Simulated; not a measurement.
## Optical spectrum of MnI2 (model structure), level by level

Aim: to see which settings the spectrum of MnI2 (model structure) depends on, and what each costs. The structure is a model built here, which may or may not match a known phase.

Main program and level: unnamed code; DFT, PBE+U, plane-wave PAW, default files, scalar-relativistic, independent-particle optical response without local fields.

## Step 1: Starting point

The cell holds 3 atoms: 2 I and 1 Mn. Cell: a = 4.224 Å, b = 4.224 Å, c = 30.361 Å, α = 90.0°, β = 90.0°, γ = 60.0°. All Br replaced by I in a single layer of MnBr2. Vacuum lies along c. The height across the vacuum is the one that the program set for its solve, not the one typed.

## Step 2: Relaxation

The structure was built or cut out here, so it is relaxed before any spectrum is computed.

This step: DFT, PBE+U, plane-wave PAW, default files, scalar-relativistic, relaxation.

The input, input.yaml:

```yaml
crystal:
  lattice:
    - [4.22412558, 0.0, 0.0]
    - [2.11206278, 3.65820006, 0.0]
    - [0.0, 0.0, 19.00877751]
  atoms:
    - { symbol: I, position: [0.66666667, 0.66666667, 0.41371666] }
    - { symbol: I, position: [0.33333333, 0.33333333, 0.58628334] }
    - { symbol: Mn, position: [0.0, 0.0, 0.5], spin: 4.0 }
  periodic: [true, true, false]
magnetization:
  spin_polarized: true
kpoints:
  mp_grid: { grid: [7, 7, 1] }
scf:
  occupations: { method: fermi_dirac, width: 0.05 }
hamiltonian:
  xc: pbe
  pseudopotentials: { kind: paw }
  hubbard: [{ species: Mn, l: d, u_eff: 3.9 }]
output:
  forces: true
  stress: true
relax:
  f_tol: 0.02
  max_steps: 50
  cell: {}
```

On the command line:

```sh
> dft run input.yaml --threads 4 --pin off --max-ram 8192MiB --backend cpu --events-out ev --progress --plain --runs-dir out
```

Numbers of over 12 decimals in the logs are rounded to 6 here.

The log of the run:

```text
[...]
F+E_penalty+E_count = -18925.36879725 eV   max|allowed force component| = 1.917e-3 eV/Å   (the final SCF, on the basis selected at the relaxed cell)
  cell:  # Å, volume = 468.2989 Å³
    - [4.220281, 5.768247404019718e-9, 0]
    - [2.110140, 3.654870, 0]
    - [0, 0, 30.360563]
  atoms:
    - { symbol: I, position: [0.666667, 0.666667, 0.257912] }
    - { symbol: I, position: [0.333333, 0.333333, 0.368189] }
    - { symbol: Mn, position: [0, 0, 0.313050] }
[key lines of the parts left out:]
SCF converged after 6 iterations
Magnetization: 5.0000 μB (27.0000 up, 22.0000 down)
Free energy (F): -18925.368797 eV
Fermi energy:    -4.623410 eV
P = ½ c Tr σ = 0.0123 N/m
```

Wall time 27 s (4 threads of Intel Xeon Platinum 8259CL at 2.50GHz (Skylake/Cascade Lake), shared host); peak memory 1.1 GiB; 98 s of CPU time.

With the open boundary the program solves in a cell lengthened to 30.4 Å along the normal; volumes below are of that cell.

Relaxation path:

```csv
step,energy less that of the first step (eV),largest force component (eV/Å),volume (Å³)
1,0.0000,0.1555,469.15
2,-0.0021,0.1149,467.08
3,-0.0050,0.0017,468.30
4*,-0.0049,0.0019,468.30
4*,-0.0049,0.0019,468.30
```

Relaxation steps marked * repeat the geometry before them on a plane-wave basis chosen anew for their cell, so energy and pressure can jump there.

The run keeps the 12 symmetry operations that it works with, so distortions that break them were not tested.

```csv
cell as run,before,after,change
a (Å),4.224,4.220,-0.1 %
b (Å),4.224,4.220,-0.1 %
```

The atoms that moved most (Å, along periodic axes as changes of fractional coordinates times the final cell, across vacuum about the mean position):

| atom | dx | dy | dz | length |
| --- | --- | --- | --- | --- |
| I1 | 0.000 | 0.000 | -0.034 | 0.034 |
| I2 | 0.000 | 0.000 | 0.034 | 0.034 |

Final coordinates:

```xyz
3
Lattice="4.2203 0.0000 0.0000 2.1101 3.6549 0.0000 0.0000 0.0000 30.3606" Properties=species:S:1:pos:R:3
I     4.2203    2.4366    7.8304
I     2.1101    1.2183   11.1784
Mn    0.0000    0.0000    9.5044
```

The relaxation ends with a largest force component of 0.0019 eV/Å.

## Step 3: Spectrum

With the density converged, the vertical transitions are summed over the zone.

This step: DFT, PBE+U, plane-wave PAW, default files, scalar-relativistic, independent-particle optical response without local fields.

input.yaml, the sections that differ from step 2:

```yaml
crystal:
  lattice:
    - [4.2202805976, 5.8e-09, 0.0]
    - [2.1101402938, 3.6548702115, 0.0]
    - [0.0, 0.0, 18.35]
  atoms:
    - { symbol: I, position: [0.6666666667, 0.6666666667, 0.4087722305] }
    - { symbol: I, position: [0.3333333333, 0.3333333333, 0.5912277695] }
    - { symbol: Mn, position: [0.0, 0.0, 0.5], spin: 4.0 }
scf:
  occupations: { method: gaussian, width: 0.02 }
output:
  optics:
    e_range: [0, 15]
    de: 0.05
    sigma: 0.1
    nscf_kmesh: { grid: [15, 15, 1] }
    bands: { spectra_wanted_up_to: 15 }
# magnetization, kpoints, hamiltonian: as in step 2
# relax: removed
```

The log of the run:

```text
[...]
Crystal: 3 atoms, lattice volume = 283.041 Å³
Basis set: ecut = 420 eV, 5491 PW (Γ)
Bands: 32, of which v1, the nominal top of the filled ones, is band 25 counted from 1 (24 counted from 0)
[...]
k-points: 8 of 49
[...]
SCF 1 converged in 15 iterations: F = -18925.368799 eV  dr2 = 1.79e-13
[...]
SCF converged after 15 iterations
Magnetization: 5.0000 μB (27.0000 up, 22.0000 down)
[...]
Free energy (F): -18925.368799 eV
[...]
Fermi energy:    -0.237034 eV
[...]
(head of the table of spectra)
# eps_inf(xx yy zz) = 2.638466 2.638466 2.398756
# eps_inf_bands = all
# eps_inf_summed_bands(xx yy zz) = 2.606657 2.606657 2.366883
# eps_inf_completed(xx yy zz) = 2.638466 2.638466 2.398756
# k_sum = mesh_cells
# eps2_relative_error = 0.0007
# eps_inf_relative_error = 0.0039
# f_sum_n_eff(xx yy zz) = 23.735722 23.735722 23.719309 of n_electrons = 49.000000
# f_sum_n_eff_momentum_only(xx yy zz) = 15.156761 15.156761 15.116342
# n_bands = 82
# n_bands_set_by = photon_energy
# valid_up_to_ev = 20.032483
# evaluated_top_ev = 104.500000
# all_electron_strengths = true
# band_completion = completed
# lanczos_steps = 8
# wanted_up_to_ev = 15.000000
# change_inside_cells = 0.0005 (estimated)
```

The job ended after 83 s (4 threads; peak memory 1.9 GiB; 4.9 min of CPU time).

Read-outs, printed or worked out from the files:

```
magnetization                                         : 5 μB
absolute magnetization                                : 5.004 μB
site moments                                          : 0.04035, 0.04035, 4.661 μB
static polarisability along x                         : 2.393 Å
onset (0.5 % absorbance, or the direct gap if higher) : 3.526 eV
strongest absorbance peak                             : 6.573 eV
peak absorbance                                       : 17.94 %
least direct gap on the mesh                          : 3.221 eV
bands summed                                          : 82
spectra valid up to                                   : 20.03 eV
program's estimate of the k-sum error in Im epsilon   : 0.07 %
electrons in the f-sum                                : 23.74
```

The absorbance of the free sheet, E ∥ x or y has structure finer than the step of the table below, so its rows give means over 0.5 eV, whole bins alone (the curve runs from 0 to 15 eV). Peaks (eV: height): 4.85: 13.8, 5.25: 16.0, 6.55: 17.9, 7.45: 13.0, 8.65: 13.5.

The absorbance of the free sheet, E ∥ x or y by photon energy; means over each step:

```
photon energy (eV)  absorbance of the free sheet, E ∥ x or y (%)
               2.5                                             0
               3.0                                       0.00352
               3.5                                          1.05
               4.0                                          4.46
               4.5                                          11.6
               5.0                                          13.2
               5.5                                          12.2
               6.0                                          12.6
               6.5                                          16.2
               7.0                                          11.2
               7.5                                          12.4
               8.0                                          11.0
               8.5                                          13.1
               9.0                                          10.6
               9.5                                          8.95
              10.0                                          7.37
              10.5                                          7.63
              11.0                                          6.58
              11.5                                          5.58
              12.0                                          4.42
              12.5                                          4.00
              13.0                                          3.67
              13.5                                          3.59
              14.0                                          3.43
              14.5                                          2.92
```

## Step 4: Functional r2SCAN

r2SCAN is a meta-GGA; through the kinetic-energy density it tends to open gaps somewhat over a GGA.

This step: DFT, r2SCAN+U, plane-wave PAW, default files, scalar-relativistic, independent-particle optical response without local fields.

input.yaml: that of step 3 with these lines changed.

```diff
@@ -16,3 +16,3 @@
 hamiltonian:
-  xc: pbe
+  xc: r2scan
   pseudopotentials: { kind: paw }
```

The log of the run:

```text
[...]
Crystal: 3 atoms, lattice volume = 283.041 Å³
Basis set: ecut = 500 eV, 7225 PW (Γ), exchange–correlation on 128×128×540 points (64 copies of the dense FFT grid, shifted against one another)
Bands: 32, of which v1, the nominal top of the filled ones, is band 25 counted from 1 (24 counted from 0)
[...]
k-points: 8 of 49
[...]
SCF 1 converged in 18 iterations: F = -18962.003480 eV  dr2 = 2.87e-12
[...]
SCF converged after 18 iterations
Magnetization: 5.0000 μB (27.0000 up, 22.0000 down)
[...]
Free energy (F): -18962.003480 eV
[...]
Fermi energy:    -0.304563 eV
[...]
(head of the table of spectra)
# eps_inf(xx yy zz) = 2.383326 2.383326 2.206249
# eps_inf_bands = all
# eps_inf_summed_bands(xx yy zz) = 2.351986 2.351986 2.175035
# eps_inf_completed(xx yy zz) = 2.383326 2.383326 2.206249
# k_sum = mesh_cells
# eps2_relative_error = 0.0006
# eps_inf_relative_error = 0.0040
# f_sum_n_eff(xx yy zz) = 24.525791 24.525791 24.520304 of n_electrons = 49.000000
# f_sum_n_eff_momentum_only(xx yy zz) = 14.252009 14.252009 14.210729
# n_bands = 80
# n_bands_set_by = photon_energy
# valid_up_to_ev = 20.746692
# evaluated_top_ev = 108.600000
# all_electron_strengths = true
# band_completion = completed
# lanczos_steps = 8
# wanted_up_to_ev = 15.000000
# change_inside_cells = 0.0004 (estimated)
```

Run time: 2.9 min. Hardware: 4 threads; peak memory 2.5 GiB; 11 min of CPU time.

Read-outs, printed or worked out from the files:

```
absolute magnetization                                : 5.011 μB
site moments                                          : 0.02716, 0.02716, 4.727 μB
static polarisability along x                         : 2.020 Å
onset (0.5 % absorbance, or the direct gap if higher) : 4.274 eV
strongest absorbance peak                             : 7.303 eV
peak absorbance                                       : 17.83 %
least direct gap on the mesh                          : 3.638 eV
bands summed                                          : 80
spectra valid up to                                   : 20.75 eV
program's estimate of the k-sum error in Im epsilon   : 0.06 %
electrons in the f-sum                                : 24.53
```

The absorbance of the free sheet has structure finer than the step of the table below, so its rows give means over 0.5 eV, whole bins alone (the curve runs from 0 to 15 eV). Peaks (eV: height): base run 4.85: 13.8, 5.25: 16.0, 6.55: 17.9, 7.45: 13.0, 8.65: 13.5; functional r2SCAN 5.30: 16.4, 5.90: 16.9, 7.30: 17.8.

The runs together. The absorbance of the free sheet by photon energy; means over each step:

```csv
photon energy (eV),base run (%),functional r2SCAN (%)
2.5,0,0
3.0,0.00352,0
3.5,1.05,0.00906
4.0,4.46,0.220
4.5,11.6,2.39
5.0,13.2,8.74
5.5,12.2,14.0
6.0,12.6,14.3
6.5,16.2,12.4
7.0,11.2,14.7
7.5,12.4,14.6
8.0,11.0,13.0
8.5,13.1,12.9
9.0,10.6,11.6
9.5,8.95,11.8
10.0,7.37,9.67
10.5,7.63,7.99
11.0,6.58,7.73
11.5,5.58,7.29
12.0,4.42,6.85
12.5,4.00,5.44
13.0,3.67,4.40
13.5,3.59,4.07
14.0,3.43,3.65
14.5,2.92,3.87
```

The static polarisability goes from 2.39 to 2.02 Å, the least direct gap goes from 3.22 to 3.64 eV, the onset goes from 3.53 to 4.27 eV and the strongest peak goes from 6.57 to 7.30 eV, at 2.1 times the base run's time.

## Step 5: Functional LDA

The cell stays as it is, so only the potential changes with the functional.

This step: DFT, LDA+U, plane-wave PAW, default files, scalar-relativistic, independent-particle optical response without local fields.

input.yaml: that of step 4 with these lines changed.

```diff
@@ -16,3 +16,3 @@
 hamiltonian:
-  xc: r2scan
+  xc: lda
   pseudopotentials: { kind: paw }
```

The log of the run:

```text
[...]
Crystal: 3 atoms, lattice volume = 283.041 Å³
Basis set: ecut = 420 eV, 5491 PW (Γ)
Bands: 32, of which v1, the nominal top of the filled ones, is band 25 counted from 1 (24 counted from 0)
[...]
k-points: 8 of 49
[...]
SCF 1 converged in 16 iterations: F = -18552.601344 eV  dr2 = 4.01e-14
[...]
SCF converged after 16 iterations
Magnetization: 5.0000 μB (27.0000 up, 22.0000 down)
[...]
Free energy (F): -18552.601344 eV
[...]
Fermi energy:    -0.597286 eV
[...]
(head of the table of spectra)
# eps_inf(xx yy zz) = 2.736586 2.736586 2.443244
# eps_inf_bands = all
# eps_inf_summed_bands(xx yy zz) = 2.704628 2.704628 2.411224
# eps_inf_completed(xx yy zz) = 2.736586 2.736586 2.443244
# k_sum = mesh_cells
# eps2_relative_error = 0.0007
# eps_inf_relative_error = 0.0039
# f_sum_n_eff(xx yy zz) = 23.793583 23.793583 23.772992 of n_electrons = 49.000000
# f_sum_n_eff_momentum_only(xx yy zz) = 15.196806 15.196806 15.153546
# n_bands = 82
# n_bands_set_by = photon_energy
# valid_up_to_ev = 20.176597
# evaluated_top_ev = 103.750000
# all_electron_strengths = true
# band_completion = completed
# lanczos_steps = 8
# wanted_up_to_ev = 15.000000
# change_inside_cells = 0.0005 (estimated)
```

Elapsed: 86 s, on 4 threads; peak memory 1.9 GiB; 5.1 min of CPU time.

This step gave:

```
absolute magnetization                                : 5.000 μB
site moments                                          : 0.04749, 0.04749, 4.628 μB
static polarisability along x                         : 2.536 Å
onset (0.5 % absorbance, or the direct gap if higher) : 3.246 eV
strongest absorbance peak                             : 6.408 eV
peak absorbance                                       : 17.79 %
least direct gap on the mesh                          : 3.137 eV
bands summed                                          : 82
spectra valid up to                                   : 20.18 eV
program's estimate of the k-sum error in Im epsilon   : 0.07 %
electrons in the f-sum                                : 23.79
```

The absorbance of the free sheet has structure finer than the step of the table below, so its rows give means over 0.5 eV, whole bins alone (the curve runs from 0 to 15 eV). Peaks (eV: height): base run 4.85: 13.8, 5.25: 16.0, 6.55: 17.9, 7.45: 13.0, 8.65: 13.5; functional LDA 5.15: 16.9, 6.40: 17.8, 8.55: 13.9.

The runs together. The absorbance of the free sheet by photon energy; means over each step:

```
photon energy (eV)  base run (%)  functional LDA (%)
               2.5             0                   0
               3.0       0.00352              0.0499
               3.5          1.05                3.06
               4.0          4.46                7.26
               4.5          11.6                11.0
               5.0          13.2                14.3
               5.5          12.2                11.7
               6.0          12.6                12.8
               6.5          16.2                15.6
               7.0          11.2                10.9
               7.5          12.4                11.7
               8.0          11.0                10.7
               8.5          13.1                12.9
               9.0          10.6                9.75
               9.5          8.95                8.57
              10.0          7.37                7.12
              10.5          7.63                7.51
              11.0          6.58                6.23
              11.5          5.58                5.25
              12.0          4.42                4.17
              12.5          4.00                3.81
              13.0          3.67                3.60
              13.5          3.59                3.47
              14.0          3.43                3.29
              14.5          2.92                2.92
```

The static polarisability goes from 2.39 to 2.54 Å, the least direct gap goes from 3.22 to 3.14 eV, the onset goes from 3.53 to 3.25 eV and the strongest peak goes from 6.57 to 6.41 eV, at about the same cost.

## Step 6: Runs side by side

Times are for 4 threads of Intel Xeon Platinum 8259CL at 2.50GHz (Skylake/Cascade Lake), shared host. The runs compared:

| no. | run | static polarisability along x (Å) | onset (0.5 % absorbance, or the direct gap if higher) (eV) | least direct gap on the mesh (eV) | strongest absorbance peak (eV) | time | memory (GiB) |
| --- | --- | --- | --- | --- | --- | --- | --- |
| 1 | spectrum | 2.393 | 3.526 | 3.221 | 6.573 | 83 s | 1.9 |
| 2 | functional r2SCAN | 2.020 | 4.274 | 3.638 | 7.303 | 2.9 min | 2.5 |
| 3 | functional LDA | 2.536 | 3.246 | 3.137 | 6.408 | 86 s | 1.9 |

## Step 7: Results

| Quantity | Value |
| --- | --- |
| static polarisability along x | 2.39 Å |
| onset (0.5 % absorbance, or the direct gap if higher) | 3.53 eV |
| strongest absorbance peak | 6.57 eV |
| peak absorbance | 17.9 % |

What this shows: The static polarisability moves most in “functional r2SCAN” (-16 %) and “functional LDA” (+6 %). In the base run the highest peak of the absorbance is 17.9 % of normally incident light, at 6.57 eV (E ∥ x, up to 15 eV). Across the runs of step 6 the static polarisability along x runs from 2.02 Å (functional r2SCAN) to 2.54 Å (functional LDA), while the wall time spans a factor of 2.1. Excitons and phonon-assisted transitions are missing, and so are local fields. In the base run ε includes the program's bounded estimate of what the bands above those summed add. Spin-orbit coupling is left out although heavy atoms are present. The magnetic state comes from one start and need not be the lowest. In the base run the cell is 18.4 Å high, and the in-plane polarisability is (ε − 1) times that height over 4π; a run in another cell uses its own height. Besides steps told in other documents, this task had 1 step that ran out of time; those not told in a step above aren't shown.

[Logs are printed without paths, hosts, clocks, repeated set-up lines and the standing remarks that a program may print on its own settings, such as how far it seeks lower states.]

[Hosts, paths, dates, database ids (printed as entryN), source tags and the programs' standing remarks are cut or masked in the printed files.]
